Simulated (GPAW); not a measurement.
## KTaO3: what the settings do to the optical spectrum

Aim: to see which settings the spectrum of KTaO3 depends on, and what each costs.

Program: GPAW 26.7.0. Level of theory: DFT, PBE, plane-wave PAW (GPAW data sets), scalar-relativistic, RPA, optical limit. Results are calculated unless marked as measured.

### 1. The structure

The structure is cubic, space group Pm-3m (No. 221). The conventional cell has a = 3.988 Å, b = 3.988 Å, c = 3.988 Å, α = 90.00°, β = 90.00°, γ = 90.00°. Nearest to Ta lie 6 O at 1.99 Å. K has 12 O at 2.82 Å nearest. O has 2 Ta at 1.99 Å and 4 K at 2.82 Å nearest. Farther neighbours and most contacts between anions are not listed.

Structure file:

```xyz
5
Lattice="3.9883 0.0000 0.0000 0.0000 3.9883 0.0000 0.0000 0.0000 3.9883" Properties=species:S:1:pos:R:3 pbc="T T T"
Ta    0.0000    0.0000    0.0000
K     1.9942    1.9942    1.9942
O     0.0000    0.0000    1.9942
O     0.0000    1.9942    0.0000
O     1.9942    0.0000    0.0000
```

### 2. Bands for the response

At the fixed density, many empty bands are solved on the mesh of the response, since the spectrum sums over them.

This step: DFT, PBE, plane-wave PAW (GPAW data sets), scalar-relativistic, bands at fixed density (GPAW 26.7.0).

nscf.py

```python
from ase.dft.bandgap import bandgap
from gpaw import GPAW, FermiDirac

calc = GPAW('gs.gpw').fixed_density(kpts={'size': (8, 8, 8), 'gamma': True}, nbands=62, convergence={'bands': 56},
                                    occupations=FermiDirac(0.001), txt='nscf.txt')
print('gap (eV)', bandgap(calc, output=None)[0])
print('direct gap (eV)', bandgap(calc, direct=True, output=None)[0])
print('top band over the Fermi level (eV)', min(calc.get_eigenvalues(kpt=k)[55] for k in range(len(calc.get_ibz_k_points()))) - calc.get_fermi_level())
calc.write('full.gpw', mode='all')
```

Run with:

```bash
$ OMP_NUM_THREADS=1 python nscf.py
```

Numbers of over 12 decimals in the logs are rounded to 6 here.

The program printed:

```text
Diagonalizing LCAO Hamiltonian
Converting LCAO to pw mode
convergence criteria:
- Maximum integral of absolute [eigenst]ate change: 4e-08 eV^2 / valence electron
maximum number of iterations: 150

SCF iterations
|iter     |      energy | eigst |  dens |
|iter:   1||             | +3.40 |       |
|iter:   2||             | +2.20 |       |
|iter:   3||             | +0.91 |       |
[...]
|iter:  11||             | -6.54 |       |
|iter:  12||             | -7.33 |       |
|iter:  13||             | -7.73c|       |
SCF steps: 13
  __  _  _
 | _ |_)|_||  |
 |__||  | ||/\| - 26.7.0

Versions:
  Python: 3.12.14
  ASE:    3.29.0
  Numpy:  2.5.5
  Scipy:  1.18.1
  Libxc:  7.0.0

Input parameters:
  mode=PW(ecut=550.0),
  convergence={'bands': 56},
  gpts=array([24, 24, 24]),
  kpts=MonkhorstPack(size=(8, 8, 8), gamma=True),
  maxiter=150,
  nbands=62,
  occupations=Occupations(name='fermi-dirac', width=0.001, fixmagmom=False),
  parallel={},
  xc=XC(name='PBE')

--- standard output ---
gap (eV) 2.181279
direct gap (eV) 2.803417
top band over the Fermi level (eV) 31.090780
```

Wall time 99 s (1 thread of Arm Neoverse V1, shared host); peak memory 0.25 GiB.

Read-outs, printed or worked out from the files:

```
gap on the k-mesh      : 2.181 eV
direct gap on the mesh : 2.803 eV
```

### 3. Dielectric function, RPA

Local fields let the induced charge screen the field inside the cell, which as a rule lowers ε, most along directions where the density is uneven.

This step: DFT, PBE, plane-wave PAW (GPAW data sets), scalar-relativistic, RPA, optical limit (GPAW 26.7.0).

df.py

```python
from gpaw.response.df import DielectricFunction

df = DielectricFunction('full.gpw', frequencies={'type': 'nonlinear', 'domega0': 0.03, 'omega2': 8},
                        ecut=70,
                        eta=0.12,
                        nbands=56,
                        txt='df.txt')
for direction in ['x']:
    df.get_dielectric_function(xc='RPA', direction=direction, filename=f'df_{direction}.csv')
```

Run with:

```bash
$ OMP_NUM_THREADS=1 python df.py
```

The program printed:

```text
Using integrator: PointIntegrator
NonLinearFrequencyDescriptor(from 0.000 to 102.839 eV, 543 points)
Nonperiodic BCs:  [False False False]
Using integrator: PointIntegrator
NonLinearFrequencyDescriptor(from 0.000 to 102.839 eV, 543 points)
Nonperiodic BCs:  [False False False]

Calculating chi0 body with:
    Ground state adapter containing:
    Number of spins: 1
    Number of kpoints: 512
    Number of irreducible kpoints: 35
    Number of completely occupied states: 20
    Number of partially occupied states: 20

    Linear response parametrization:
    q_c: [0.0, 0.0, 0.0]
[...]
Calculating chi0 optical extensions with:
    Ground state adapter containing:
    Number of spins: 1
    Number of kpoints: 512
    Number of irreducible kpoints: 35
    Number of completely occupied states: 20
    Number of partially occupied states: 20

    Linear response parametrization:
    Number of frequency points: 543
    Planewave cutoff: 70.0
    Number of bands: 56
    Number of planewaves: 81
    Broadening (eta): 0.12
Integrating chi0 head and wings.

Symmetries of q_c:
    Direct symmetries (Uq -> q): 48
    Indirect symmetries (TUq -> q): 0
In total 48 allowed symmetries.

35 groups of equivalent kpoints. 93.1640625% reduction.

Integral kind: spectral function wings
```

Elapsed: 21 s, on 1 thread; peak memory 0.44 GiB.

Numbers from this step:

```
electronic dielectric constant ε∞, mean over x, y and z (by symmetry where fewer were run) : 4.723
main peak of Im epsilon, first axis                                                        : 5.114 eV
```

Values under the direct gap are tails of Lorentzian lines. The Im ε, E ∥ x by photon energy; read off at these points:

photon energy (eV), Im ε, E ∥ x and a bar:
```
    0.000       0.00 
    0.250       0.01 
    0.500       0.01 
    0.750       0.02 
    1.000       0.03 
    1.250       0.04 
    1.500       0.06 
    1.750       0.07 
    2.000       0.10 
    2.250       0.15 #
    2.500       0.25 #
    2.750       0.66 ###
    3.000       1.57 #######
    3.250       1.64 #######
    3.500       1.61 #######
    3.750       3.93 ##################
    3.936       6.11 ###########################
    4.000       5.94 ###########################
    4.250       3.32 ###############
    4.500       1.90 ########
    4.750       3.18 ##############
    5.000       5.67 #########################
    5.125       6.72 ##############################
    5.250       5.14 #######################
    5.500       3.12 ##############
    5.750       4.43 ####################
    5.969       6.03 ###########################
    6.000       6.00 ###########################
    6.250       4.81 #####################
    6.500       2.47 ###########
    6.750       1.52 #######
    7.000       0.87 ####
    7.250       0.88 ####
    7.500       1.53 #######
    7.750       1.69 ########
    8.000       1.82 ########
    8.250       2.74 ############
    8.500       1.93 #########
    8.750       2.76 ############
    9.000       3.94 ##################
    9.218       4.28 ###################
    9.250       4.26 ###################
    9.500       3.88 #################
    9.750       3.53 ################
   10.000       4.04 ##################
   10.250       4.47 ####################
   10.376       5.46 ########################
   10.500       5.07 #######################
   10.750       3.09 ##############
   11.000       2.33 ##########
   11.250       1.99 #########
   11.500       1.61 #######
   11.750       1.73 ########
   12.000       1.56 #######
   12.250       1.58 #######
   12.500       1.45 ######
   12.750       1.53 #######
   13.000       1.72 ########
   13.250       2.00 #########
   13.500       1.71 ########
   13.750       2.01 #########
```

### 4. Scissors of 0.25 eV

A scissors shift moves all empty bands up rigidly, as a cheap stand-in for the quasiparticle correction.

df.py, as its differences from that of step 3:

```diff
@@ -6,2 +6,3 @@
                         nbands=56,
+                        eshift=0.25,
                         txt='df.txt')
```

Run with:

```bash
$ OMP_NUM_THREADS=1 python df.py
```

The program printed:

```text
Using integrator: PointIntegrator
NonLinearFrequencyDescriptor(from 0.000 to 102.839 eV, 543 points)
Nonperiodic BCs:  [False False False]
Using integrator: PointIntegrator
NonLinearFrequencyDescriptor(from 0.000 to 102.839 eV, 543 points)
Nonperiodic BCs:  [False False False]

Calculating chi0 body with:
    Ground state adapter containing:
    Number of spins: 1
    Number of kpoints: 512
    Number of irreducible kpoints: 35
    Number of completely occupied states: 20
    Number of partially occupied states: 20

    Linear response parametrization:
    q_c: [0.0, 0.0, 0.0]
[...]
Calculating chi0 optical extensions with:
    Ground state adapter containing:
    Number of spins: 1
    Number of kpoints: 512
    Number of irreducible kpoints: 35
    Number of completely occupied states: 20
    Number of partially occupied states: 20

    Linear response parametrization:
    Number of frequency points: 543
    Planewave cutoff: 70.0
    Number of bands: 56
    Number of planewaves: 81
    Broadening (eta): 0.12
Integrating chi0 head and wings.

Symmetries of q_c:
    Direct symmetries (Uq -> q): 48
    Indirect symmetries (TUq -> q): 0
In total 48 allowed symmetries.

35 groups of equivalent kpoints. 93.1640625% reduction.

Integral kind: spectral function wings
```

The job ended after 21 s (1 thread; peak memory 0.44 GiB).

Numbers from this step:

```
electronic dielectric constant ε∞, mean over x, y and z (by symmetry where fewer were run) : 4.588
main peak of Im epsilon, first axis                                                        : 5.364 eV
```

The runs together. Table of Im ε by photon energy; read off at these points:

```csv
photon energy (eV),base run,scissors of 0.25 eV
0.000,0,0
0.250,0.00691,0.00586
0.500,0.0141,0.0119
0.750,0.0220,0.0185
1.000,0.0309,0.0258
1.250,0.0417,0.0343
1.500,0.0552,0.0447
1.750,0.0734,0.0579
2.000,0.100,0.0758
2.250,0.145,0.102
2.500,0.246,0.148
2.750,0.658,0.248
3.000,1.57,0.662
3.250,1.64,1.58
3.500,1.61,1.65
3.750,3.93,1.61
3.936,6.11,2.85
4.000,5.94,3.93
4.200,4.06,6.12
4.250,3.32,5.96
4.500,1.90,3.33
4.750,3.18,1.90
5.000,5.67,3.20
5.125,6.72,4.34
5.250,5.14,5.68
5.367,4.07,6.72
5.500,3.12,5.15
5.750,4.43,3.13
5.969,6.03,4.16
6.000,6.00,4.43
6.250,4.81,6.00
6.500,2.47,4.82
6.750,1.52,2.48
7.000,0.870,1.52
7.250,0.876,0.874
7.500,1.53,0.874
7.750,1.69,1.54
8.000,1.82,1.69
8.250,2.74,1.82
8.500,1.93,2.75
8.750,2.76,1.93
9.000,3.94,2.77
9.218,4.28,4.02
9.250,4.26,3.94
9.500,3.88,4.29
9.750,3.53,3.87
10.000,4.04,3.55
10.250,4.47,4.04
10.376,5.46,4.01
10.500,5.07,4.47
10.750,3.09,5.08
11.000,2.33,3.08
11.250,1.99,2.35
11.500,1.61,1.98
11.750,1.73,1.62
12.000,1.56,1.72
12.250,1.58,1.56
12.500,1.45,1.58
12.750,1.53,1.45
13.000,1.72,1.53
13.250,2.00,1.71
13.500,1.71,1.99
13.750,2.01,1.72
```

ε∞ goes from 4.72 to 4.59 and the main peak goes from 5.11 to 5.36 eV, at about the same cost with the bands' step included (this step alone took 21 s, against 21 s).

The most distinct maxima of the Im ε (base run) lie at 3.94, 5.12, 5.97, 8.21 and 10.38 eV, the highest at 5.12 eV. 

### 5. Scissors of 0.5 eV

The gap is opened by hand; the transitions move up and the static response falls.

df.py, as its differences from that of step 4:

```diff
@@ -6,3 +6,3 @@
                         nbands=56,
-                        eshift=0.25,
+                        eshift=0.5,
                         txt='df.txt')
```

Run with:

```bash
$ OMP_NUM_THREADS=1 python df.py
```

The program printed:

```text
Using integrator: PointIntegrator
NonLinearFrequencyDescriptor(from 0.000 to 102.839 eV, 543 points)
Nonperiodic BCs:  [False False False]
Using integrator: PointIntegrator
NonLinearFrequencyDescriptor(from 0.000 to 102.839 eV, 543 points)
Nonperiodic BCs:  [False False False]

Calculating chi0 body with:
    Ground state adapter containing:
    Number of spins: 1
    Number of kpoints: 512
    Number of irreducible kpoints: 35
    Number of completely occupied states: 20
    Number of partially occupied states: 20

    Linear response parametrization:
    q_c: [0.0, 0.0, 0.0]
[...]
Calculating chi0 optical extensions with:
    Ground state adapter containing:
    Number of spins: 1
    Number of kpoints: 512
    Number of irreducible kpoints: 35
    Number of completely occupied states: 20
    Number of partially occupied states: 20

    Linear response parametrization:
    Number of frequency points: 543
    Planewave cutoff: 70.0
    Number of bands: 56
    Number of planewaves: 81
    Broadening (eta): 0.12
Integrating chi0 head and wings.

Symmetries of q_c:
    Direct symmetries (Uq -> q): 48
    Indirect symmetries (TUq -> q): 0
In total 48 allowed symmetries.

35 groups of equivalent kpoints. 93.1640625% reduction.

Integral kind: spectral function wings
```

The job ended after 21 s (1 thread; peak memory 0.44 GiB).

This step gave:

- electronic dielectric constant ε∞, mean over x, y and z (by symmetry where fewer were run): 4.465
- main peak of Im epsilon, first axis: 5.613 eV

The Im ε has structure finer than the step of the table below, so its rows give means over 0.5 eV, whole bins alone (the curve runs from 0 to 14.0 eV). Peaks (eV: height): base run 3.94: 6.11, 5.12: 6.72, 5.97: 6.04, 8.21: 2.84, 10.38: 5.46; scissors of 0.5 eV 4.42: 6.10, 5.61: 6.72, 6.49: 6.05, 8.70: 2.83, 10.88: 5.48.

The runs together. The Im ε by photon energy; means over each step:

```csv
photon energy (eV),base run,scissors of 0.5 eV
0.5,0.0142,0.0103
1.0,0.0312,0.0220
1.5,0.0560,0.0373
2.0,0.103,0.0608
2.5,0.293,0.107
3.0,1.47,0.297
3.5,1.92,1.47
4.0,5.15,1.92
4.5,2.30,5.16
5.0,5.27,2.32
5.5,3.73,5.27
6.0,5.43,3.74
6.5,2.79,5.44
7.0,1.00,2.80
7.5,1.43,1.01
8.0,2.06,1.43
8.5,2.24,2.07
9.0,3.83,2.25
9.5,3.89,3.83
10.0,3.94,3.89
10.5,4.65,3.94
11.0,2.37,4.66
11.5,1.70,2.36
12.0,1.59,1.71
12.5,1.52,1.59
13.0,1.73,1.53
13.5,1.85,1.73
```

ε∞ goes from 4.72 to 4.46 and the main peak goes from 5.11 to 5.61 eV, at about the same cost with the bands' step included (this step alone took 21 s, against 21 s).

### 6. Scissors of 0.75 eV

df.py, as its differences from that of step 5:

```diff
@@ -6,3 +6,3 @@
                         nbands=56,
-                        eshift=0.5,
+                        eshift=0.75,
                         txt='df.txt')
```

Run with:

```bash
$ OMP_NUM_THREADS=1 python df.py
```

The program printed:

```text
Using integrator: PointIntegrator
NonLinearFrequencyDescriptor(from 0.000 to 102.839 eV, 543 points)
Nonperiodic BCs:  [False False False]
Using integrator: PointIntegrator
NonLinearFrequencyDescriptor(from 0.000 to 102.839 eV, 543 points)
Nonperiodic BCs:  [False False False]

Calculating chi0 body with:
    Ground state adapter containing:
    Number of spins: 1
    Number of kpoints: 512
    Number of irreducible kpoints: 35
    Number of completely occupied states: 20
    Number of partially occupied states: 20

    Linear response parametrization:
    q_c: [0.0, 0.0, 0.0]
[...]
Calculating chi0 optical extensions with:
    Ground state adapter containing:
    Number of spins: 1
    Number of kpoints: 512
    Number of irreducible kpoints: 35
    Number of completely occupied states: 20
    Number of partially occupied states: 20

    Linear response parametrization:
    Number of frequency points: 543
    Planewave cutoff: 70.0
    Number of bands: 56
    Number of planewaves: 81
    Broadening (eta): 0.12
Integrating chi0 head and wings.

Symmetries of q_c:
    Direct symmetries (Uq -> q): 48
    Indirect symmetries (TUq -> q): 0
In total 48 allowed symmetries.

35 groups of equivalent kpoints. 93.1640625% reduction.

Integral kind: spectral function wings
```

Wall time 20 s (1 thread); peak memory 0.44 GiB.

Numbers from this step:

| Item | Value |
| --- | --- |
| electronic dielectric constant ε∞, mean over x, y and z (by symmetry where fewer were run) | 4.352 |
| main peak of Im epsilon, first axis | 5.864 eV |

The runs together. Table of Im ε by photon energy; read off at these points:

```csv
photon energy (eV),base run,scissors of 0.75 eV
0.000,0,0
0.250,0.00691,0.00436
0.500,0.0141,0.00884
0.750,0.0220,0.0136
1.000,0.0309,0.0187
1.250,0.0417,0.0245
1.500,0.0552,0.0312
1.750,0.0734,0.0392
2.000,0.100,0.0490
2.250,0.145,0.0618
2.500,0.246,0.0794
2.750,0.658,0.106
3.000,1.57,0.151
3.250,1.64,0.251
3.500,1.61,0.666
3.750,3.93,1.58
3.936,6.11,1.90
4.000,5.94,1.65
4.250,3.32,1.62
4.500,1.90,3.94
4.700,2.71,6.13
4.750,3.18,5.97
5.000,5.67,3.34
5.125,6.72,2.05
5.250,5.14,1.91
5.500,3.12,3.21
5.750,4.43,5.69
5.867,5.40,6.73
5.969,6.03,5.63
6.000,6.00,5.17
6.250,4.81,3.14
6.500,2.47,4.47
6.750,1.52,6.03
7.000,0.870,4.83
7.250,0.876,2.49
7.500,1.53,1.53
7.750,1.69,0.879
8.000,1.82,0.880
8.250,2.74,1.54
8.500,1.93,1.70
8.750,2.76,1.82
9.000,3.94,2.73
9.218,4.28,1.89
9.250,4.26,1.94
9.500,3.88,2.77
9.750,3.53,3.92
10.000,4.04,4.25
10.250,4.47,3.88
10.376,5.46,3.69
10.500,5.07,3.55
10.750,3.09,4.03
11.000,2.33,4.49
11.250,1.99,5.08
11.500,1.61,3.10
11.750,1.73,2.33
12.000,1.56,1.98
12.250,1.58,1.62
12.500,1.45,1.72
12.750,1.53,1.56
13.000,1.72,1.58
13.250,2.00,1.45
13.500,1.71,1.52
13.750,2.01,1.71
```

ε∞ goes from 4.72 to 4.35 and the main peak goes from 5.11 to 5.86 eV, at about the same cost with the bands' step included (this step alone took 20 s, against 21 s).

### 7. Scissors of 1 eV

df.py, as its differences from that of step 6:

```diff
@@ -6,3 +6,3 @@
                         nbands=56,
-                        eshift=0.75,
+                        eshift=1,
                         txt='df.txt')
```

Run with:

```bash
$ OMP_NUM_THREADS=1 python df.py
```

The program printed:

```text
Using integrator: PointIntegrator
NonLinearFrequencyDescriptor(from 0.000 to 102.839 eV, 543 points)
Nonperiodic BCs:  [False False False]
Using integrator: PointIntegrator
NonLinearFrequencyDescriptor(from 0.000 to 102.839 eV, 543 points)
Nonperiodic BCs:  [False False False]

Calculating chi0 body with:
    Ground state adapter containing:
    Number of spins: 1
    Number of kpoints: 512
    Number of irreducible kpoints: 35
    Number of completely occupied states: 20
    Number of partially occupied states: 20

    Linear response parametrization:
    q_c: [0.0, 0.0, 0.0]
[...]
Calculating chi0 optical extensions with:
    Ground state adapter containing:
    Number of spins: 1
    Number of kpoints: 512
    Number of irreducible kpoints: 35
    Number of completely occupied states: 20
    Number of partially occupied states: 20

    Linear response parametrization:
    Number of frequency points: 543
    Planewave cutoff: 70.0
    Number of bands: 56
    Number of planewaves: 81
    Broadening (eta): 0.12
Integrating chi0 head and wings.

Symmetries of q_c:
    Direct symmetries (Uq -> q): 48
    Indirect symmetries (TUq -> q): 0
In total 48 allowed symmetries.

35 groups of equivalent kpoints. 93.1640625% reduction.

Integral kind: spectral function wings
```

Elapsed: 20 s, on 1 thread; peak memory 0.44 GiB.

This step gave:

| Item | Value |
| --- | --- |
| electronic dielectric constant ε∞, mean over x, y and z (by symmetry where fewer were run) | 4.247 |
| main peak of Im epsilon, first axis | 6.115 eV |

[end of part 1 of 2]

[Machine, clock and banner lines and Python warnings are left out of the logs.]

[Logs are printed without paths, hosts, clocks, repeated set-up lines and the standing remarks that a program may print on its own settings, such as how far it seeks lower states.]

[Hosts, paths, dates, database ids (printed as entryN), source tags and the programs' standing remarks are cut or masked in the printed files.]
